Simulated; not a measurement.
**NbPO5 (P4/nmm): V_O (site 1), q = +1**

Aim: the structure, spin and electronic states of V_O (site 1) in NbPO5 (P4/nmm) with charge +1. The model is a cell of 56 host atoms with 1 O taken out.

Program: an electronic-structure code. Level of theory: plane-wave PAW DFT, PBEsol; relaxation and single points of a defect supercell at fixed charge in a uniform background. Results are calculated unless marked as measured.

Report form: the programs' logs are mostly left out.

## 1. The structure

The cell holds 55 atoms: 8 Nb, 8 P and 39 O. Cell: a = 9.119 Å, b = 9.119 Å, c = 8.146 Å, α = 90.0°, β = 90.0°, γ = 90.0°. It derives from NbPO5 (space group P4/nmm). Nearest the centre at fractional (0.598, 0.402, 0.642): P34 at 1.54 Å, Nb30 at 1.98 Å, O37 at 2.50 Å, O40 at 2.50 Å, O54 at 2.52 Å, O53 at 2.78 Å, O51 at 2.78 Å, O16 at 2.82 Å. The cell carries charge +1.

Structure file:

```xyz
55
Lattice="6.4483 6.4483 0.0000 -6.4483 6.4483 0.0000 0.0000 0.0000 8.1461" Properties=species:S:1:pos:R:3 pbc="T T T"
Nb   -3.2242    6.4483    0.9018
Nb    3.2242    6.4483    0.9018
Nb    0.0000    3.2242    3.1712
Nb    0.0000    9.6725    3.1712
P     0.0000    0.0000    2.0365
P     0.0000    6.4483    2.0365
P    -3.2242    3.2242    2.0365
P     3.2242    3.2242    2.0365
O     0.0000    5.1904    2.9175
O     0.0000   11.6387    2.9175
O     0.0000    1.2580    2.9175
O     0.0000    7.7063    2.9175
O     0.0000    3.2242    0.8671
O     0.0000    9.6725    0.8671
O    -3.2242    6.4483    3.2059
O     3.2242    6.4483    3.2059
O    -1.9662    3.2242    2.9175
O    -1.9662    9.6725    2.9175
O     1.9662    3.2242    2.9175
O     1.9662    9.6725    2.9175
O    -5.1904    6.4483    1.1555
O     1.2580    6.4483    1.1555
O    -3.2242    8.4145    1.1555
O     3.2242    8.4145    1.1555
O    -3.2242    4.4821    1.1555
O     3.2242    4.4821    1.1555
O    -1.2580    6.4483    1.1555
O     5.1904    6.4483    1.1555
Nb   -3.2242    6.4483    4.9749
Nb    3.2242    6.4483    4.9749
Nb    0.0000    3.2242    7.2442
Nb    0.0000    9.6725    7.2442
P     0.0000    0.0000    6.1096
P     0.0000    6.4483    6.1096
P    -3.2242    3.2242    6.1096
P     3.2242    3.2242    6.1096
O     0.0000    5.1904    6.9906
O     0.0000   11.6387    6.9906
O     0.0000    1.2580    6.9906
O     0.0000    7.7063    6.9906
O     0.0000    3.2242    4.9402
O     0.0000    9.6725    4.9402
O    -3.2242    6.4483    7.2789
O     3.2242    6.4483    7.2789
O    -1.9662    3.2242    6.9906
O    -1.9662    9.6725    6.9906
O     1.9662    3.2242    6.9906
O     1.9662    9.6725    6.9906
O    -5.1904    6.4483    5.2285
O    -3.2242    8.4145    5.2285
O     3.2242    8.4145    5.2285
O    -3.2242    4.4821    5.2285
O     3.2242    4.4821    5.2285
O    -1.2580    6.4483    5.2285
O     5.1904    6.4483    5.2285
```

Known beforehand: the electronic dielectric constant, (4.22, 4.22, 4.06), and the static one, (14.19, 14.19, 7.81), computed on the host (DFPT, PBEsol).

The cell's shortest repeat is 8.1 Å.

Spin is on, and the cell's moment is fixed at 1 μB.

## 2. Relaxing the atoms, PBEsol

Random displacements of about 0.05 Å break the site symmetry at the start, so that the relaxation can reach a distorted minimum if there is one. Forces are taken at the zone centre alone. The cell holds 1 electron fewer than the neutral one, with a uniform background that keeps it neutral on the whole. The electron count is odd, so at least one spin is unpaired; this run locks the moment at 1 μB.

Input file qp1_M1.relax/input.yaml:

```yaml
crystal:
  lattice:
    - [6.44834413, 6.44834413, 0.0]
    - [-6.44834413, 6.44834413, 0.0]
    - [0.0, 0.0, 4.0730385]
  atoms:
    - { symbol: Nb, position: [0.25, 0.75, 0.22141406] }
    - { symbol: Nb, position: [0.75, 0.25, 0.22141406] }
    - { symbol: Nb, position: [0.25, 0.25, 0.77858594] }
    - { symbol: Nb, position: [0.75, 0.75, 0.77858594] }
    - { symbol: P, position: [0.0, 0.0, 0.5] }
    - { symbol: P, position: [0.5, 0.5, 0.5] }
    - { symbol: P, position: [0.0, 0.5, 0.5] }
    - { symbol: P, position: [0.5, 0.0, 0.5] }
[... 16 atom lines left out ...]
    - { symbol: O, position: [0.09754183, 0.59754183, 0.2836953] }
    - { symbol: O, position: [0.59754183, 0.09754183, 0.2836953] }
    - { symbol: O, position: [0.40245817, 0.59754183, 0.2836953] }
    - { symbol: O, position: [0.90245817, 0.09754183, 0.2836953] }
  supercell: [1, 1, 2]
  defects: [{ vacancy: 49 }]
total_charge: 1
basis:
  ecutwfc: 420
  xc_grid: 2
hamiltonian:
  xc: pbesol
kpoints:
  mp_grid: { grid: [1, 1, 1] }
magnetization:
  spin_polarized: true
  initial_magnetization: 1
  spin_locking: { lock_magnetization: hard }
scf:
  occupations: { method: fixed }
  max_iter: 80
output:
  forces: true
  charged_corrections: { epsilon: [4.22, 4.22, 4.06], static_epsilon: [14.19, 14.19, 7.81] }
relax:
  f_tol: 0.02
  max_steps: 80
  random_displacement: { amplitude: 0.05, seed: 8121 }
checkpoint:
  write: "../qp1_M1.relax.run"
  compress: false
  write_wavefunctions: true
  write_every: 100000
```

Launch:

```sh
$ dft run input.yaml --threads 4 --pin off --max-ram 6594MiB --backend cpu --events-out ev --progress --plain --runs-dir out
```

Run time: 79 s. Hardware: 4 threads of Arm Neoverse V2, shared host; peak memory 1.3 GiB.

Step by step:

```csv
step,energy less that of the first step (eV),largest force component (eV/Å)
1,0.0000,4.7171
2,-1.8682,2.7109
3,-2.6649,1.6907
4,-2.8178,0.7284
5,-2.8852,0.2281
6,-2.8628,0.3673
7,-2.9240,0.1133
8,-2.9191,0.2931
9,-2.9345,0.0737
10,-2.9382,0.0359
11,-2.9384,0.0290
12,-2.9381,0.0512
13,-2.9386,0.0138
```

Relaxation steps 6, 8, 12 were tried and not accepted.

The atoms that moved most (Å, from the sites as typed, ahead of the random displacement):

```csv
atom,dx,dy,dz,length
O16,-0.341,-0.003,0.199,0.395
O44,-0.236,-0.002,-0.047,0.240
Nb30,0.166,-0.006,0.107,0.197
O37,0.157,-0.009,-0.049,0.165
O40,0.143,0.007,-0.064,0.157
O55,0.095,-0.008,-0.118,0.152
O43,0.144,0.010,-0.007,0.145
O53,-0.057,0.020,0.098,0.115
```

The largest force component ends at 0.0138 eV/Å, within the tolerance of 0.02 eV/Å. The energy fell by 2.94 eV, counted from the randomly displaced start.

The atoms nearest to the centre after the run:

```csv
atom,distance (Å)
P34,1.485
Nb30,2.137
O40,2.393
O37,2.397
O16,2.444
O54,2.473
O44,2.646
O51,2.726
O53,2.727
```

## 3. Single point

Defect states can disperse in a cell of this size, so the energy is taken again at a 2×2×2 shifted mesh, on the relaxed structure. This run also reports how far each state near the gap is spread, and the spin density at the nuclei.

The sampling is now a 2×2×2 shifted mesh.

Input file qp1_M1.point/input.yaml:

```yaml
crystal:
  checkpoint: "../qp1_M1.relax.run"
  host: checkpoint
total_charge: 1
basis:
  ecutwfc: 420
  xc_grid: 2
hamiltonian:
  xc: pbesol
kpoints:
  mp_grid: { grid: [2, 2, 2], shift: [0.5, 0.5, 0.5] }
magnetization:
  spin_polarized: true
  initial_magnetization: 1
  spin_locking: { lock_magnetization: hard }
scf:
  occupations: { method: fermi_dirac, width: 0.01 }
  max_iter: 80
output:
  forces: true
  eigenvalues: true
  charged_corrections:
    epsilon: [4.22, 4.22, 4.06]
    static_epsilon: [14.19, 14.19, 7.81]
    defect_position: [0.596732, 0.403268, 0.644884]
  eigenstates: { localisation: true }
  populations: true
  efg: {}
checkpoint:
  read: "../qp1_M1.relax.run"
  write: "../qp1_M1.point.run"
  compress: false
  write_wavefunctions: false
  write_every: 100000
```

Elapsed: 91 s, on 4 threads; peak memory 3.5 GiB.

Under PBEsol at a 2×2×2 shifted mesh the largest force component on this structure is 0.63 eV/Å, so it isn't at rest in these settings.

States next to the filling edge at the first k-point, on the run's own zero (eigenstates.tsv). The participation number counts the atoms that a state is spread over, of 55; bands count from 0.

```csv
spin,band,energy (eV),occupation,participation,largest share on,share
down,182,5.077,1.00,28.7,O43,0.07
down,183,5.135,1.00,33.3,O23,0.05
down,184,5.229,1.00,27.0,O23,0.06
down,185,5.239,1.00,29.1,O17,0.07
down,186,5.297,1.00,30.5,O18,0.06
down,187,5.419,1.00,22.6,O17,0.07
down,188,7.523,0.00,5.1,P34,0.40
down,189,8.853,0.00,3.6,Nb30,0.50
down,190,8.916,0.00,8.9,Nb32,0.22
down,191,8.978,0.00,9.8,Nb2,0.26
down,192,9.030,0.00,9.8,Nb2,0.21
up,183,5.128,1.00,31.9,O51,0.05
up,184,5.223,1.00,26.6,O23,0.06
up,185,5.233,1.00,28.5,O17,0.07
up,186,5.290,1.00,29.8,O18,0.07
up,187,5.417,1.00,22.5,O17,0.07
up,188,6.298,1.00,4.9,P34,0.40
up,189,8.831,0.00,3.7,Nb30,0.50
up,190,8.895,0.00,8.1,Nb31,0.24
up,191,8.957,0.00,9.9,Nb29,0.22
up,192,9.018,0.00,8.2,Nb2,0.30
up,193,9.084,0.00,9.6,Nb3,0.23
```

Under PBEsol at the first k-point of a 2×2×2 shifted mesh, the highest filled state is spin up, spread over 5 of 55 atoms, and the lowest empty one, 1.22 eV above it, is spin down, spread over 5 of 55 atoms.

Löwdin populations of the atoms near the centre, and their excess over far atoms of the same element, which can also hold differences between inequivalent host sites (the log counts sites from 0):

```csv
atom,distance from the centre (Å),electrons,excess
P34,1.49,3.224,0.431
Nb30,2.14,11.453,0.025
O40,2.39,6.643,0.001
O37,2.40,6.643,0.001
O16,2.44,6.471,-0.172
O54,2.47,6.651,0.008
O44,2.65,6.515,-0.127
O51,2.73,6.672,0.029
```

The largest moments in the atoms' spheres: O37 0.09, O40 0.09, P34 0.08, O54 0.06, Nb30 0.01, O44 0.01 μB.

Contact couplings A = (2/3) μ0 ge μB gN μN ρs / (2S h), for each element's most abundant magnetic isotope:

```csv
atom,isotope,distance from the centre (Å),contact spin density (e/Å³),A (MHz)
P34,31P,1.49,6.62,1777.8
Nb30,93Nb,2.14,0.479,77.8
O54,17O,2.47,0.693,-62.3
Nb29,93Nb,4.46,0.349,56.8
O40,17O,2.39,0.530,-47.6
O37,17O,2.40,0.508,-45.6
Nb32,93Nb,4.01,0.107,17.4
Nb31,93Nb,4.02,0.0924,15.0
P33,31P,5.31,0.0556,14.9
Nb2,93Nb,4.24,0.0498,8.1
```

## 4. A variation

The first relaxation is repeated from another random start, with a change in its input.

Input file qp1_M1.try0/input.yaml:

```yaml
crystal:
  lattice:
    - [6.44834413, 6.44834413, 0.0]
    - [-6.44834413, 6.44834413, 0.0]
    - [0.0, 0.0, 4.0730385]
  atoms:
    - { symbol: Nb, position: [0.25, 0.75, 0.22141406] }
    - { symbol: Nb, position: [0.75, 0.25, 0.22141406] }
    - { symbol: Nb, position: [0.25, 0.25, 0.77858594] }
    - { symbol: Nb, position: [0.75, 0.75, 0.77858594] }
    - { symbol: P, position: [0.0, 0.0, 0.5] }
    - { symbol: P, position: [0.5, 0.5, 0.5] }
    - { symbol: P, position: [0.0, 0.5, 0.5] }
    - { symbol: P, position: [0.5, 0.0, 0.5] }
[... 16 atom lines left out ...]
    - { symbol: O, position: [0.09754183, 0.59754183, 0.2836953] }
    - { symbol: O, position: [0.59754183, 0.09754183, 0.2836953] }
    - { symbol: O, position: [0.40245817, 0.59754183, 0.2836953] }
    - { symbol: O, position: [0.90245817, 0.09754183, 0.2836953] }
  supercell: [1, 1, 2]
  defects: [{ vacancy: 49 }]
total_charge: 1
basis:
  ecutwfc: 420
  xc_grid: 2
hamiltonian:
  xc: pbesol
kpoints:
  mp_grid: { grid: [1, 1, 1] }
magnetization:
  spin_polarized: true
  initial_magnetization: 1
  spin_locking: { lock_magnetization: hard }
scf:
  occupations: { method: fixed }
  max_iter: 80
output:
  forces: true
  charged_corrections:
    epsilon: [4.22, 4.22, 4.06]
    static_epsilon: [14.19, 14.19, 7.81]
    defect_position: [0.596732, 0.403268, 0.644884]
relax:
  f_tol: 0.2
  max_steps: 40
  random_displacement: { amplitude: 0.05, seed: 8219 }
```

Wall time 36 s (4 threads); peak memory 1.2 GiB.

What was changed: loose forces. The energy moves by 4.3 meV alone, so this change doesn't matter here.

## 5. Summary of results

* charge: +1
* total moment: 1.00 μB, locked in the input
* energy gained in the first finished relaxation of this state as set up: 2.94 eV, from the randomly displaced start
* largest displacement from the ideal sites: 0.39 Å
* atoms nearest to the centre: P 1.49, Nb 2.14, O 2.39, O 2.40, O 2.44, O 2.47 Å
* highest filled state at the first k-point: spin up, spread over 5 of 55 atoms
* lowest empty state at the first k-point: 1.22 eV above it, spin down, spread over 5 of 55 atoms

At charge +1 the cell relaxes by 2.94 eV from its start (a figure that depends in part on that start) in its first finished relaxation; after the last one (PBEsol) atoms stand up to 0.39 Å from the ideal sites; at the first k-point the highest filled state is spread over 5 of 55 atoms and the lowest empty one lies 1.22 eV above it. The energy fell by 2.939 eV from the randomly displaced start; against the sites as typed, O16 ends farthest off, by 0.39 Å. Keep in mind: the images are only 8.1 Å apart; PBEsol makes the gap too small and tends to spread out bound carriers; force components of up to 0.63 eV/Å remain in a run at the final settings.

[Logs are printed without paths, hosts, clocks, repeated set-up lines and the standing remarks that a program may print on its own settings, such as how far it seeks lower states.]

[Hosts, paths, dates, database ids (printed as entryN), source tags and the programs' standing remarks are cut or masked in the printed files.]

[A defect's name tells the site on which it was built; relaxed atoms can leave that site.]

[For some hosts the program warned that the k-mesh of the response run may be too coarse for force constants and the static dielectric constant; such warnings are not shown here.]
